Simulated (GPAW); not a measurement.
Computed O K edges (GPAW, LDA, full core hole (charged cell), supercells with 6.3 to 6.6 Å between holes, Gaussian full width 0.9 eV up to 4 eV, rising linearly to 3.5 eV at 25 eV) of these absorbers are given in random order:
A. NaHO (P2_1): 1 H at 0.97 Å, 3 Na at 2.30 to 2.38 Å and 2 Na at 2.46 to 2.49 Å (6-fold, site symmetry 1)
B. NaHO (Cmcm): 1 H at 0.97 Å, 1 Na at 2.28 Å and 4 Na at 2.40 Å (distorted octahedral, site symmetry m2m)

Energy from 526.0 eV of photon energy (total-energy differences plus the lowest empty eigenvalue of the charged cell, less 8.8 eV, the free-atom term for the hole's spin); mean of 1 over the first 20 eV. In the free atom LDA prices this hole about 4 eV below PBE, which is itself good to a few eV.

```csv
E (eV),spectrum 1,spectrum 2
-2.0,0.00,0.00
-1.4,0.00,0.00
-0.8,0.00,0.00
-0.2,0.07,0.00
0.4,0.62,0.04
1.0,1.56,0.26
1.6,0.68,0.73
2.2,0.70,0.78
2.8,1.08,0.90
3.4,1.02,1.62
4.0,1.34,2.00
4.6,1.63,2.33
5.2,1.46,2.00
5.8,1.49,2.17
6.4,1.74,2.07
7.0,1.46,1.58
7.6,1.05,1.12
8.2,0.73,0.80
8.8,0.47,0.62
9.4,0.40,0.53
10.0,0.50,0.51
10.6,0.69,0.55
11.2,0.79,0.64
11.8,0.82,0.71
12.4,0.95,0.78
13.0,1.17,0.89
13.6,1.30,0.96
14.2,1.23,0.91
14.8,1.04,0.79
15.4,0.88,0.70
16.0,0.80,0.66
16.6,0.80,0.64
17.2,0.85,0.64
17.8,0.92,0.69
18.4,0.97,0.78
19.0,0.99,0.91
19.6,0.97,1.01
20.2,0.94,1.08
20.8,0.90,1.08
21.4,0.86,1.03
22.0,0.81,0.96
22.6,0.75,0.89
23.2,0.68,0.84
23.8,0.62,0.80
24.4,0.57,0.78
25.0,0.53,0.75
25.6,0.50,0.72
26.2,0.48,0.68
26.8,0.46,0.63
27.4,0.44,0.57
28.0,0.44,0.53
28.6,0.44,0.50
29.2,0.45,0.49
29.8,0.47,0.50
30.4,0.49,0.53
31.0,0.51,0.56
31.6,0.53,0.59
```

Q: Which spectrum belongs to which crystal?

Spectrum 1 is B (rising edge 526.4 eV, maxima 1.0 eV (1.56), 4.7 eV (1.63) and 6.4 eV (1.74) above its zero). Spectrum 2 is A (rising edge 527.5 eV, maxima 1.5 eV (0.88), 4.0 eV (2.36) and 5.5 eV (2.20) above its zero). After the best relative shift (up to 4 eV allowed) the shapes differ by 34 % r.m.s. (of the curve's own r.m.s. level). Between 0 and 20 eV on the axis shown, they part most near 1.0 eV, where NaHO (Cmcm) is higher by 1.3. The rising edges span 1.1 eV, lowest for NaHO (Cmcm). The computed edges of the forms differ. How much of a difference is left by the finite cells wasn't tested for these crystals.

 Lifetime broadening is put in by hand, and intensities beyond about 20 eV depend on it. Meshes are coarse enough for small ripples in NaHO (P2_1) and NaHO (Cmcm). Some cells keep the holes under 6.5 Å apart, so shapes are probably not fully converged. The structures are entries of the Materials Project (computed), used as given.

Wall times in the study that this comes from, which may hold more runs than are used here (GPAW, LDA, NaHO, cutoff 500 eV), on shared hosts:

| run | atoms | k-mesh | spectrum's k-mesh | empty bands | core hole | hardware | wall time |
| --- | --- | --- | --- | --- | --- | --- | --- |
| SCF | 6 | 8×8×7 | – | – | – | 4 MPI ranks of Arm Neoverse V1 | 31 s |
| SCF | 24 | 3×3×3 | – | – | – | 4 MPI ranks of Arm Neoverse V1 | 52 s |
| core-level spectrum | 24 | 3×3×3 | 4×4×4 | 149 | FCH | 4 MPI ranks of Arm Neoverse V1 | 5.7 min |
| SCF | 6 | 8×7×5 | – | – | – | 4 MPI ranks of Arm Neoverse V2 | 20 s |
| SCF | 24 | 3×3×3 | – | – | – | 4 MPI ranks of Arm Neoverse V2 | 47 s |
| core-level spectrum | 24 | 3×3×3 | 4×4×3 | 141 | FCH | 4 MPI ranks of Arm Neoverse V2 | 4.6 min |

[Logs are printed without paths, hosts, clocks, repeated set-up lines and the standing remarks that a program may print on its own settings, such as how far it seeks lower states.]

[Hosts, paths, dates, database ids (printed as entryN), source tags and the programs' standing remarks are cut or masked in the printed files.]
